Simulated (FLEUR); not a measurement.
**Collinear magnetic orders of CeAgSb2 with FLEUR**

A self-consistent run ends on one state, which hangs on the start. Several orders of CeAgSb2 are started in FLEUR and their energies compared.

Main program and level: FLEUR MaX-R8.1; PBE with U = 6 eV on Ce f; all-electron FLAPW, Dirac cores, scalar-relativistic bands.

### 1. Set-up

The structure is tetragonal, space group P4/nmm (No. 129). Conventional cell: a = 4.364 Å, b = 4.364 Å, c = 10.722 Å, α = 90.00°, β = 90.00°, γ = 90.00°. Nearest to Ce lie 8 Sb at 3.23 to 3.36 Å and 4 Ag at 3.56 Å. Ag has 4 Sb at 2.87 Å and 4 Ag at 3.09 Å and 4 Ce at 3.56 Å nearest. Sb has 4 Sb at 3.09 Å and 4 Ce at 3.36 Å nearest. Nearest to Sb lie 4 Ag at 2.87 Å and 4 Ce at 3.23 Å. Farther neighbours are not listed.

Structure file:

```cif
data_structure
_symmetry_space_group_name_H-M 'P4/nmm:1'
_symmetry_Int_Tables_number 129
_cell_length_a 4.3641
_cell_length_b 4.3641
_cell_length_c 10.7220
_cell_angle_alpha 90.000
_cell_angle_beta 90.000
_cell_angle_gamma 90.000
_cell_volume 204.20
loop_
_atom_site_label
_atom_site_type_symbol
_atom_site_symmetry_multiplicity
_atom_site_Wyckoff_symbol
_atom_site_fract_x
_atom_site_fract_y
_atom_site_fract_z
_atom_site_occupancy
Ce1 Ce 2 c 0.50000 0.00000 0.23788 1
Ag1 Ag 2 b 0.00000 0.00000 0.50000 1
Sb1 Sb 2 a 0.00000 0.00000 0.00000 1
Sb2 Sb 2 c 0.50000 0.00000 0.67363 1
```

### 2. Run 1 (ferro ++)

The parallel start is the test of whether parallel moments hold. A Hubbard U acts on the open shell, since semilocal functionals spread its electrons too much.

The file n_mmp_mat seeds the f occupations with whole cubic orbitals by Hund's first rule, so that the U acts from the first pass. inpgen writes inp.xml from crystal.txt; cutoffs, mixing, functional, smearing and local orbitals are then set in the file. The k list default-1 (kpts.xml, not shown) is a Γ-centred 8×8×4 mesh; where the ranks do not divide the number of points, some are split in two of half the weight.

The input, inp.xml:

```
<?xml version="1.0" encoding="UTF-8" standalone="no"?>
<fleurInput fleurInputVersion="0.39">
   <comment>
      CeAgSb2
   </comment>
   <calculationSetup>
      <cutoffs Kmax="3.6" Gmax="10.8" GmaxXC="10.8" numbands="0"/>
      <scfLoop itmax="120" minDistance="0.0001" maxIterBroyd="15" imix="Anderson" alpha="0.05" precondParam="0.0" spinf="2.0" sdNocoIR="T"/>
      <coreElectrons ctail="T" frcor="F" kcrel="0" coretail_lmax="0"/>
      <xcFunctional name="pbe" relativisticCorrections="F"/>
      <magnetism jspins="2"/>
      <soc l_soc="F" theta="0.0" phi="0.0" spav="F"/>
      <expertModes spex="0" secvar="F"/>
      <geometryOptimization l_f="F" forcealpha="1.0" forcemix="BFGS" epsdisp="0.00001" epsforce="0.00001"/>
      <ldaU l_linMix="F" mixParam="0.05" spinf="1.0"/>
   </calculationSetup>
   <cell>
      <bzIntegration valenceElectrons="118.0" mode="hist" fermiSmearingEnergy="0.00367493">
         <kPointListSelection listName="default-1"/>
         <xi:include xmlns:xi="http://www.w3.org/2001/XInclude" href="kpts.xml"> </xi:include>
      </bzIntegration>
      <xi:include xmlns:xi="http://www.w3.org/2001/XInclude" href="sym.xml"> </xi:include>
      <bulkLattice scale="1.0">
         <bravaisMatrix>
            <row-1>    8.2469537803668587     0.0000000000000000     0.0000000000000000</row-1>
            <row-2>    0.0000000000000000     8.2469537803668587     0.0000000000000000</row-2>
            <row-3>    0.0000000000000000     0.0000000000000000    20.2616435079611996</row-3>
         </bravaisMatrix>
      </bulkLattice>
   </cell>
   <atomSpecies>
      <species name="Cerium (Ce1.001" element="Ce" atomicNumber="58">
         <mtSphere radius="2.8" gridPoints="925" logIncrement="0.014"/>
         <atomicCutoffs lmax="10" lnonsphr="8"/>
         <electronConfig flipSpins="F">
            <coreConfig>(1s1/2) (2s1/2) (2p1/2) (2p3/2) (3s1/2) (3p1/2) (3p3/2) (4s1/2) (3d3/2) (3d5/2) (4p1/2) (4p3/2) (4d3/2) (4d5/2)</coreConfig>
            <valenceConfig>(5s1/2) (5p1/2) (5p3/2) (6s1/2) (5d3/2) (5d5/2) (4f5/2) (4f7/2)</valenceConfig>
            <stateOccupation state="(5d3/2)" spinUp="0.2" spinDown="0.2"/>
            <stateOccupation state="(5d5/2)" spinUp="0.3005" spinDown="0.2995"/>
            <stateOccupation state="(4f5/2)" spinUp="0.4285714285714" spinDown="0.0"/>
            <stateOccupation state="(4f7/2)" spinUp="0.5714285714286" spinDown="0.0"/>
         </electronConfig>
         <energyParameters s="6" p="6" d="5" f="4"/>
         <ldaU l="3" U="6.0" J="0.0" l_amf="F"/>
         <lo type="SCLO" l="0" n="5" eDeriv="0"/>
         <lo type="SCLO" l="1" n="5" eDeriv="0"/>
      </species>
      <species name="Silver (Ag)" element="Ag" atomicNumber="47">
         <mtSphere radius="2.64" gridPoints="873" logIncrement="0.015"/>
         <atomicCutoffs lmax="10" lnonsphr="8"/>
         <electronConfig flipSpins="F">
            <coreConfig>(1s1/2) (2s1/2) (2p1/2) (2p3/2) (3s1/2) (3p1/2) (3p3/2) (4s1/2) (3d3/2) (3d5/2)</coreConfig>
            <valenceConfig>(4p1/2) (4p3/2) (5s1/2) (4d3/2) (4d5/2)</valenceConfig>
            <stateOccupation state="(5s1/2)" spinUp="0.500000" spinDown="0.500000"/>
         </electronConfig>
         <energyParameters s="5" p="5" d="4" f="4"/>
         <lo type="SCLO" l="1" n="4" eDeriv="0"/>
      </species>
      <species name="Antimony (Sb)" element="Sb" atomicNumber="51">
         <mtSphere radius="2.64" gridPoints="873" logIncrement="0.015"/>
         <atomicCutoffs lmax="10" lnonsphr="8"/>
         <electronConfig flipSpins="F">
            <coreConfig>(1s1/2) (2s1/2) (2p1/2) (2p3/2) (3s1/2) (3p1/2) (3p3/2) (4s1/2) (3d3/2) (3d5/2) (4p1/2) (4p3/2)</coreConfig>
            <valenceConfig>(5s1/2) (4d3/2) (4d5/2) (5p1/2) (5p3/2)</valenceConfig>
            <stateOccupation state="(5p1/2)" spinUp="0.500000" spinDown="0.500000"/>
            <stateOccupation state="(5p3/2)" spinUp="1.000000" spinDown="1.000000"/>
         </electronConfig>
         <energyParameters s="5" p="5" d="5" f="4"/>
         <lo type="SCLO" l="2" n="4" eDeriv="0"/>
      </species>
   </atomSpecies>
   <atomGroups>
      <atomGroup species="Cerium (Ce1.001">
         <relPos label="                   1">1.000/4.000 -1.000/4.000 .2378800000</relPos>
         <relPos label="                   2">-1.000/4.000 1.000/4.000 -.2378800000</relPos>
         <force calculate="T" relaxXYZ="TTT"/>
      </atomGroup>
      <atomGroup species="Silver (Ag)">
         <relPos label="                   3">-1.000/4.000 -1.000/4.000 1.000/2.000</relPos>
         <relPos label="                   4">1.000/4.000 1.000/4.000 1.000/2.000</relPos>
         <force calculate="T" relaxXYZ="TTT"/>
      </atomGroup>
      <atomGroup species="Antimony (Sb)">
         <relPos label="                   5">-1.000/4.000 -1.000/4.000 .0000000000</relPos>
         <relPos label="                   6">1.000/4.000 1.000/4.000 .0000000000</relPos>
         <force calculate="T" relaxXYZ="TTT"/>
      </atomGroup>
      <atomGroup species="Antimony (Sb)">
         <relPos label="                   7">1.000/4.000 -1.000/4.000 -.3263700000</relPos>
         <relPos label="                   8">-1.000/4.000 1.000/4.000 .3263700000</relPos>
         <force calculate="T" relaxXYZ="TTT"/>
      </atomGroup>
   </atomGroups>
   <output dos="F" band="F" slice="F">
      <bandDOS minEnergy="-.5*Htr" maxEnergy="0.5*Htr" sigma="0.015" storeEVData="T"/>
      <plotting iplot="0" polar="F">
         <plot TwoD="T" vec1="  1.0  0.0  0.0" vec2="  0.0  1.0  0.0" vec3="  0.0  0.0  1.0" zero="  0.0  0.0  0.0" file="plot"/>
      </plotting>
      <moessbauerParams electricFieldGradient="F" isomerShift="F" coreHyperfine="F" valenceHyperfine="F"/>
   </output>
</fleurInput>
```

The input, crystal.txt:

```
CeAgSb2
&input film=F cartesian=F /
4.36410000000  0.00000000000  0.00000000000
0.00000000000  4.36410000000  0.00000000000
0.00000000000  0.00000000000  10.72200000000
1.8897261246
1.0 1.0 1.0

8
58 0.50000000000  0.00000000000  0.23788000000 : 1.001
58 0.00000000000  0.50000000000  0.76212000000 : 1.001
47 0.00000000000  0.00000000000  0.50000000000
47 0.50000000000  0.50000000000  0.50000000000
51 0.00000000000  0.00000000000  0.00000000000
51 0.50000000000  0.50000000000  0.00000000000
51 0.50000000000  0.00000000000  0.67363000000
51 0.00000000000  0.50000000000  0.32637000000

&kpt div1=8 div2=8 div3=4 gamma=T /
```

Run with:

```
$ OMP_NUM_THREADS=1 inpgen -f crystal.txt > inpgen.log  # inp.xml is then edited as shown
$ OMP_NUM_THREADS=1 mpirun -n 4 fleur_MPI > fleur.log
```

The log of the run:

```text
Welcome to FLEUR        (www.flapw.de)
      MaX-Release 8.1          (www.max-centre.eu)

 ========== k-point set info ==========
 Selected k-point list: default-1
 k-point list type: mesh
 0 x 0 x 0
 Number of k points: 48

 ------------Calculation Setup---------------------------
 Number of MPI-tasks      :            4
 Number of PE/node        :            4
 Number of OMP-threads    :            1
 k-points in parallel     :            4
 pe's per k-point         :            1
 No of k-point loops      :           12
 Eigenvalue solver        :       lapack
 Number of basis functions:         1192
 Approximate size of matrices (H+S) per k-point:         0.021 GB
 --------------------------------------------------------
 Iteration:     1   Distance:      14.44932467 me/bohr^3
 Iteration:     2   Distance:      13.20732691 me/bohr^3
 Iteration:     3   Distance:       8.44253747 me/bohr^3
 Iteration:     4   Distance:       6.48661658 me/bohr^3
 Iteration:     5   Distance:       1.79089555 me/bohr^3
 Iteration:     6   Distance:       1.14362299 me/bohr^3
 Iteration:     7   Distance:       0.85503013 me/bohr^3
 Iteration:     8   Distance:       0.34639883 me/bohr^3
 Iteration:     9   Distance:       0.29454771 me/bohr^3
 Iteration:    10   Distance:       0.07856044 me/bohr^3
 Iteration:    11   Distance:       0.02512280 me/bohr^3
 Iteration:    12   Distance:       0.02329701 me/bohr^3
 Iteration:    13   Distance:       0.00985356 me/bohr^3
 Iteration:    14   Distance:       0.00340465 me/bohr^3
 Iteration:    15   Distance:       0.00177605 me/bohr^3
 Iteration:    16   Distance:       0.00162934 me/bohr^3
 Iteration:    17   Distance:       0.00072685 me/bohr^3
 Iteration:    18   Distance:       0.00029199 me/bohr^3
 Iteration:    19   Distance:       0.00023719 me/bohr^3
 Iteration:    20   Distance:       0.00009710 me/bohr^3

 ********************************************************************
 Run finished successfully
 Stop message:
   all done
 ********************************************************************

--- out.xml (last complete iteration) ---
<iteration numberForCurrentRun="   20" overallNumber="   20">
         [... left out ...]
         <bandgap value="0.0019766021" units="eV"/>
         <sumValenceSingleParticleEnergies value="-48.1570280859" units="Htr"/>
         <FermiEnergy value="0.3316244922" units="Htr"/>
         <valenceDensity>
            <mtCharges spin="1">
               <mtCharge atomType="1" total="5.3332970" s="1.0271073" p="2.8668492" d="0.4270761" f="1.0104171"/>
               <mtCharge atomType="2" total="8.0470855" s="0.2196352" p="3.1919450" d="4.6233044" f="0.0099028"/>
               <mtCharge atomType="3" total="6.5724559" s="0.7050273" p="0.8446569" d="5.0139222" f="0.0076098"/>
               <mtCharge atomType="4" total="6.6273820" s="0.6800112" p="0.9216670" d="5.0117824" f="0.0108821"/>
            </mtCharges>
            <mtCharges spin="2">
               <mtCharge atomType="1" total="4.3281824" s="1.0256206" p="2.8612042" d="0.4028732" f="0.0366305"/>
               <mtCharge atomType="2" total="8.0509934" s="0.2209268" p="3.1930072" d="4.6247810" f="0.0099783"/>
               <mtCharge atomType="3" total="6.5791367" s="0.7058717" p="0.8512797" d="5.0133542" f="0.0074288"/>
               <mtCharge atomType="4" total="6.6370345" s="0.6818251" p="0.9304810" d="5.0110958" f="0.0106712"/>
            </mtCharges>
            <spinDependentCharge spin="1" total="60.0080262" interstitial="6.8475852" mtSpheres="53.1604410"/>
            <spinDependentCharge spin="2" total="57.9919738" interstitial="6.8012798" mtSpheres="51.1906940"/>
            <totalCharge value="118.0000000000"/>
         </valenceDensity>
         [... left out ...]
         <allElectronCharges>
            <spinDependentCharge spin="1" total="208.0080261" interstitial="6.8493249" mtSpheres="201.1587013"/>
            <spinDependentCharge spin="2" total="205.9919738" interstitial="6.8030234" mtSpheres="199.1889503"/>
            <totalCharge value="413.9999998993"/>
         </allElectronCharges>
         <magneticMomentsInMTSpheres units="muBohr">
            <globalMagMoment atomType="1" vec="0.00000   0.00000   1.00512"/>
            <localMagMoment atomType="1" vec="0.00000   0.00000   1.00512"/>
            <globalMagMoment atomType="2" vec="0.00000   0.00000  -0.00391"/>
            <localMagMoment atomType="2" vec="0.00000   0.00000  -0.00391"/>
            <globalMagMoment atomType="3" vec="0.00000   0.00000  -0.00668"/>
            <localMagMoment atomType="3" vec="0.00000   0.00000  -0.00668"/>
            <globalMagMoment atomType="4" vec="0.00000   0.00000  -0.00965"/>
            <localMagMoment atomType="4" vec="0.00000   0.00000  -0.00965"/>
         </magneticMomentsInMTSpheres>
         <moessbauerParams unitsHFF="kG" unitsIS="e/bohr^3" unitsEFG="Htr/bohr^2">
         </moessbauerParams>
         <totalEnergy value="   -54300.0751157042" units="Htr">
            <sumOfEigenvalues value="   -32983.0981883832">
               <coreElectrons value="-32934.9411602973"/>
               <valenceElectrons value="-48.1570280859"/>
            </sumOfEigenvalues>
            <densityCoulombPotentialIntegral value="-88670.2745473096"/>
            <densityEffectivePotentialIntegral value="-90501.4696931223"/>
            <chargeDenXCDenIntegral value="-1402.8563660856"/>
            <FockExchangeEnergyValence value="0.0000000000"/>
            <FockExchangeEnergyCore value="0.0000000000"/>
            <atomTypeDependentContributions atomType="1">
               <electronNucleiInteractionDifferentMTs value="21563.2052948998"/>
               <MadelungTerm value="-62.6809241727"/>
            </atomTypeDependentContributions>
            <atomTypeDependentContributions atomType="2">
               <electronNucleiInteractionDifferentMTs value="12882.0289593733"/>
               <MadelungTerm value="-32.7718434728"/>
            </atomTypeDependentContributions>
            <atomTypeDependentContributions atomType="3">
               <electronNucleiInteractionDifferentMTs value="15718.9209468023"/>
               <MadelungTerm value="-50.7810288473"/>
            </atomTypeDependentContributions>
            <atomTypeDependentContributions atomType="4">
               <electronNucleiInteractionDifferentMTs value="15721.4705002112"/>
               <MadelungTerm value="-48.8036641377"/>
            </atomTypeDependentContributions>
            <dftUCorrection value="-0.2101812141"/>
            <tkbTimesEntropy value="0.0027377747"/>
            <freeEnergy value="-54300.0778534789"/>
            <extrapolationTo0K value="-54300.0764845915"/>
         </totalEnergy>
         <ldaUDensityMatrix>
            <densityMatrixFor spin="1" atomType="1" uIndex="1" l="3" U="6.00000000" J="0.00000000">
               (+0.00545,+0.00000) (+0.00000,+0.00000) (+0.00000,+0.00000) (+0.00000,+0.00000) (-0.00251,+0.00000) (+0.00000,+0.00000) (+0.00000,+0.00000)
               (+0.00000,+0.00000) (+0.49147,+0.00000) (+0.00000,+0.00000) (+0.00000,+0.00000) (+0.00000,+0.00000) (-0.48463,+0.00000) (+0.00000,+0.00000)
               (+0.00000,+0.00000) (+0.00000,+0.00000) (+0.00638,+0.00000) (+0.00000,+0.00000) (+0.00000,+0.00000) (+0.00000,+0.00000) (-0.00251,+0.00000)
               (+0.00000,+0.00000) (+0.00000,+0.00000) (+0.00000,+0.00000) (+0.00381,+0.00000) (+0.00000,+0.00000) (+0.00000,+0.00000) (+0.00000,+0.00000)
               (-0.00251,+0.00000) (+0.00000,+0.00000) (+0.00000,+0.00000) (+0.00000,+0.00000) (+0.00638,+0.00000) (+0.00000,+0.00000) (+0.00000,+0.00000)
               (+0.00000,+0.00000) (-0.48463,+0.00000) (+0.00000,+0.00000) (+0.00000,+0.00000) (+0.00000,+0.00000) (+0.49147,+0.00000) (+0.00000,+0.00000)
               (+0.00000,+0.00000) (+0.00000,+0.00000) (-0.00251,+0.00000) (+0.00000,+0.00000) (+0.00000,+0.00000) (+0.00000,+0.00000) (+0.00545,+0.00000)
            </densityMatrixFor>
            <densityMatrixFor spin="2" atomType="1" uIndex="1" l="3" U="6.00000000" J="0.00000000">
               (+0.00511,+0.00000) (+0.00000,+0.00000) (+0.00000,+0.00000) (+0.00000,+0.00000) (-0.00240,+0.00000) (+0.00000,+0.00000) (+0.00000,+0.00000)
               (+0.00000,+0.00000) (+0.00556,+0.00000) (+0.00000,+0.00000) (+0.00000,+0.00000) (+0.00000,+0.00000) (+0.00092,+0.00000) (+0.00000,+0.00000)
               (+0.00000,+0.00000) (+0.00000,+0.00000) (+0.00588,+0.00000) (+0.00000,+0.00000) (+0.00000,+0.00000) (+0.00000,+0.00000) (-0.00240,+0.00000)
               (+0.00000,+0.00000) (+0.00000,+0.00000) (+0.00000,+0.00000) (+0.00355,+0.00000) (+0.00000,+0.00000) (+0.00000,+0.00000) (+0.00000,+0.00000)
               (-0.00240,+0.00000) (+0.00000,+0.00000) (+0.00000,+0.00000) (+0.00000,+0.00000) (+0.00588,+0.00000) (+0.00000,+0.00000) (+0.00000,+0.00000)
               (+0.00000,+0.00000) (+0.00092,+0.00000) (+0.00000,+0.00000) (+0.00000,+0.00000) (+0.00000,+0.00000) (+0.00556,+0.00000) (+0.00000,+0.00000)
               (+0.00000,+0.00000) (+0.00000,+0.00000) (-0.00240,+0.00000) (+0.00000,+0.00000) (+0.00000,+0.00000) (+0.00000,+0.00000) (+0.00511,+0.00000)
            </densityMatrixFor>
         </ldaUDensityMatrix>
         <ldaUDensityMatrixConvergence>
            <distance spin="1" distance="0.000000"/>
            <distance spin="2" distance="0.000000"/>
         </ldaUDensityMatrixConvergence>
         <densityConvergence units="me/bohr^3">
            <chargeDensity spin="1" distance="0.0000628024"/>
            <chargeDensity spin="2" distance="0.0000640633"/>
            <overallChargeDensity distance="0.0000970972"/>
            <spinDensity distance="0.0000816617"/>
         </densityConvergence>
      </iteration>
```

Elapsed: 7 min, on 4 MPI ranks of Arm Neoverse V1, shared host; peak memory 0.63 GiB; 28 min of CPU time.

Spin moment in the muffin-tin sphere by atom:

| atom | spin moment in the muffin-tin sphere (μB) |
| --- | --- |
| Ce1 | 1.01 |
| Ce2 | 1.01 |
| Ag3 | 0.00 |
| Ag4 | 0.00 |
| Sb5 | -0.01 |
| Sb6 | -0.01 |
| Sb7 | -0.01 |
| Sb8 | -0.01 |

Read from the output:

```
free energy                                                       : -1477580.3917 eV
program's band gap on this mesh (in a metal only a level spacing) : 0.001977 eV
magnetization                                                     : 2.016 μB
final state                                                       : ferromagnetic
```

After 20 cycles the largest moment stands at 1.01 μB.

(Continued in part 2 of 3.)

[Logs and program files are shortened in this print: banners, set-up blocks, solver, clock and traceback lines can be left out without a mark of their own.]

[Logs are printed without paths, hosts, clocks, repeated set-up lines and the standing remarks that a program may print on its own settings, such as how far it seeks lower states.]

[Hosts, paths, dates, database ids (printed as entryN), source tags and the programs' standing remarks are cut or masked in the printed files.]

[Where a cell is said to come from a database of computed structures, the database is the Materials Project.]
